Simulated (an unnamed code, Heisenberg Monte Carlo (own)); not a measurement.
**From J_ij to an ordering temperature, by hand: GdN**

The couplings of GdN come from one DFT run. What ordering temperature do they give in mean field, and can the program's values be reproduced by hand?

Main program and level: unnamed code; PBEsol with U = 6 eV on Gd f; plane-wave spin-polarised DFT, collinear, default PAW files, exchange couplings from one run's states.

In doubt: warnings of the run leave room for a lower electronic state (unnamed code), so energies may not be the lowest and differences between runs may mislead; couplings from runs with rigid moments are approximate, which bears on exchange couplings and what follows from them.

**1. The starting structure**

It takes space group Fm-3m (No. 225, cubic). Conventional cell: a = 4.977 Å, b = 4.977 Å, c = 4.977 Å, α = 90.00°, β = 90.00°, γ = 90.00°. Nearest to Gd lie 6 N at 2.49 Å. Nearest to N lie 6 Gd at 2.49 Å. Farther neighbours and most contacts between anions are not listed.

**2. The couplings**

The input, input.yaml:

```yaml
crystal:
  lattice:
    - [0.0, 2.4884534714, 2.4884534714]
    - [2.4884534714, 0.0, 2.4884534714]
    - [2.4884534714, 2.4884534714, 0.0]
  atoms:
    - { symbol: Gd, position: [0.0, 0.0, 0.0], spin: 6.9 }
    - { symbol: "N", position: [0.5, 0.5, 0.5] }
magnetization:
  spin_polarized: true
kpoints:
  mp_grid: { grid: [10, 10, 10] }
  band_path:
    path:
      - [0.0, 0.0, 0.0]
      - [0.5, 0.0, 0.5]
      - [0.625, 0.25, 0.625]
      - [0.375, 0.375, 0.75]
      - [0.0, 0.0, 0.0]
      - [0.5, 0.5, 0.5]
      - [0.5, 0.25, 0.75]
    npoints: 11
hamiltonian:
  xc: pbesol
  hubbard:
    sites: [{ species: Gd, l: f, u_eff: 6.0 }]
    projectors: ortho-atomic
scf:
  occupations: { method: fermi_dirac, width: 0.1 }
  lower_state_search: "off"
output:
  write_bands: true
  eigenstates:
    nscf_kmesh: { grid: [10, 10, 10] }
    top_band: c36
    exchange_couplings: { magnetic: [{ species: Gd }] }
checkpoint:
  read: ground.run
```

Command:

```
$ dft run input.yaml --threads 4 --pin off --max-ram 8192MiB --backend cpu --events-out ev --progress --plain --runs-dir out
```

Numbers of over 12 decimals in the logs are rounded to 6 here.

The program printed:

```text
[...]
k-point 1 ↑: bands = [... 8 lower, 7.8696, 8.0788, 8.0788, 8.0941, 13.9001, 14.2099, 14.2099, 17.0008, ... 3 higher]
  k-point 2 ↑: bands = [... 8 lower, 7.9009, 8.0433, 8.0433, 8.0955, 12.5828, 13.3601, 13.3601, 17.3304, ... 3 higher]
  k-point 46 ↓: bands = [... 8 lower, 17.0804, 18.5590, 19.1386, 19.1669, 19.2287, 19.2899, 19.3178, 19.6420, ... 3 higher]
Occupation matrices written to <dir>
[key lines of the parts left out:]
SCF converged after 2 iterations
Magnetization: 6.9981 μB (14.9990 up, 8.0010 down)
Free energy (F): -9609.582526 eV
Fermi energy:    14.439203 eV
```

It took 42 s on 4 threads of Arm Neoverse V1, shared host; peak memory 1.4 GiB; 2.6 min of CPU time.

This run about the ferromagnetic state, at constrained moments, gave the couplings below. The convention is E = −Σ J_ij e_i·e_j over ordered pairs of unit vectors, so every pair counts twice and J > 0 favours parallel moments. The Gd atoms that carry the moments see the same couplings, so one of them stands for all; s is +1 for neighbours whose moment is parallel in this state and −1 for opposed ones.

```tsv
distance (Å)	neighbours z	s	J (meV)
3.52	12	+1	0.667
4.98	6	+1	0.12
6.10	24	+1	0.0108
7.04	12	+1	0.0342
7.87	24	+1	0.021
8.62	8	+1	0.00156
9.31	48	+1	0.00212
9.95	6	+1	0.00777
```

Shells beyond 9.95 Å are left out: from this cut on the running sum stays, over the next shells, within 2.5 % of the sum out to 11.1 Å, so closeness to the program's value is partly built in; the exercise shows the formula.

**3. The molecular field**

In mean field each spin sees h = 2 J₀ m along its own direction, with J₀ = Σ z s J (the 2 comes from counting each pair twice). For classical unit spins m = coth x − 1/x with x = h/k_BT, which is x/3 for small x, so order sets in at k_BT = 2 J₀/3.

| distance (Å) | z × s × J | term (meV) | running J₀ (meV) | 2 J₀/3k_B (K) |
| --- | --- | --- | --- | --- |
| 3.52 | 12 × (+1) × (0.667) | 8.00 | 8.00 | 61.9 |
| 4.98 | 6 × (+1) × (0.12) | 0.72 | 8.72 | 67.5 |
| 6.10 | 24 × (+1) × (0.0108) | 0.259 | 8.98 | 69.5 |
| 7.04 | 12 × (+1) × (0.0342) | 0.410 | 9.39 | 72.7 |
| 7.87 | 24 × (+1) × (0.021) | 0.504 | 9.90 | 76.6 |
| 8.62 | 8 × (+1) × (0.00156) | 0.0125 | 9.91 | 76.7 |
| 9.31 | 48 × (+1) × (0.00212) | 0.102 | 10.0 | 77.5 |
| 9.95 | 6 × (+1) × (0.00777) | 0.0466 | 10.1 | 77.8 |

With k_B = 0.08617 meV/K: T = 2 × 10.06 / (3 × 0.08617) = 77.8 K. The program, summing all shells, gives 80.5 K.

**4. A magnon energy**

A small precession e_i ∝ exp(iq·R_i) about the ferromagnet obeys ħω(q) = (2g/μ)[J(0) − J(q)], without damping, with g = 2, μ = 6.997 the moment in Bohr magnetons that a rotation carries, and J(q) = Σ J cos(q·R). At the point W, q = (0.500, 0.250, 0.750) in fractions of the reciprocal vectors:

| distance (Å) | z | Σ cos(q·R) | (z − Σ cos) × J (meV) |
| --- | --- | --- | --- |
| 3.52 | 12 | -4.00 | 10.7 |
| 4.98 | 6 | 2.00 | 0.48 |
| 6.10 | 24 | 8.00 | 0.173 |
| 7.04 | 12 | -4.00 | 0.547 |
| 7.87 | 24 | -8.00 | 0.672 |
| 8.62 | 8 | -8.00 | 0.0250 |
| 9.31 | 48 | 16.00 | 0.0678 |
| 9.95 | 6 | 6.00 | 0 |

The sum is 12.6 meV, so ħω = 4 × 12.64 / 6.997 = 7.22 meV. The program's branch has 7.44 meV there.

**5. A check against total energies**

The energy of a collinear order is −Σ z s J a spin, with the signs s of that order. Summed by program over every pair out to 11.1 Å, against the free energies of self-consistent runs at a smearing of 0.1 eV (meV a magnetic atom, above «ferro +»; q in fractions of the reciprocal vectors of the smallest cell):

| typed order | from the couplings | self-consistent | largest moment (μB) |
| --- | --- | --- | --- |
| antiferro q=(0,0,1/2) +− | 10.7 | 10.8 | 6.92 |
| antiferro q=(0,1/2,1/2) +− | 12.0 | 11.7 | 6.91 |

**6. Outcome**

```
J₀ from the table                       : 10.1 meV
mean-field temperature by hand          : 77.8 K
mean-field temperature of the program   : 80.5 K
magnon at W, by hand and by the program : 7.22 and 7.44 meV
```

What this shows: The table gives J₀ = 10.1 meV and a mean-field temperature of 77.8 K, 3.3 % from the program's value. Summed by distance, the neighbours at 3.52 Å support the order most, with 8.00 meV. The couplings miss the energies of the other orders by up to 2 %; leaving out the last 1 Å of pairs moves the sums by up to 0.345 meV. Fluctuations lower the estimate: 68.5 K by Tyablikov, 63.2 K by Monte Carlo (own code), smoothed heat-capacity peak and 69.8 K by its susceptibility peak, against 80.5 K in mean field.

What this leaves open: Couplings at another state differ pair by pair by 21 % of their summed size (both at rigid moments); this tests the other formula, not the couplings tabled. In sibling runs with other settings (the kind of rotation, the Hubbard U, the functional and Hund's J; 1 of 6 at rigid moments) the mean-field temperature, where this order stays the lowest by its couplings, runs from 34.3 to 85.3 K. This exercise is set only for crystals whose listed pairs give the program's mean-field value within 4 %, so that agreement is no test of the method. Temperatures are for classical spins of fixed length. Couplings of f moments are uncertain: rigid ones can be several times the constrained ones, and both can miss. Leaving out the upper third of the empty bands moves the rigid couplings of this run by 18 % of the largest, so the sums are far from converged. The cell is a computed entry of a database, at its computed volume; whether it is the phase that this substance takes at low temperature was not checked, so the results belong to this structure alone. The program's own search for lower states was off in the run that this rests on. The 4f shell is half filled, so it carries no orbital moment to first order.

[Logs and program files are shortened in this print: banners, set-up blocks, solver, clock and traceback lines can be left out without a mark of their own.]

[Logs are printed without paths, hosts, clocks, repeated set-up lines and the standing remarks that a program may print on its own settings, such as how far it seeks lower states.]

[Hosts, paths, dates, database ids (printed as entryN), source tags and the programs' standing remarks are cut or masked in the printed files.]

[Where a cell is said to come from a database of computed structures, the database is the Materials Project.]
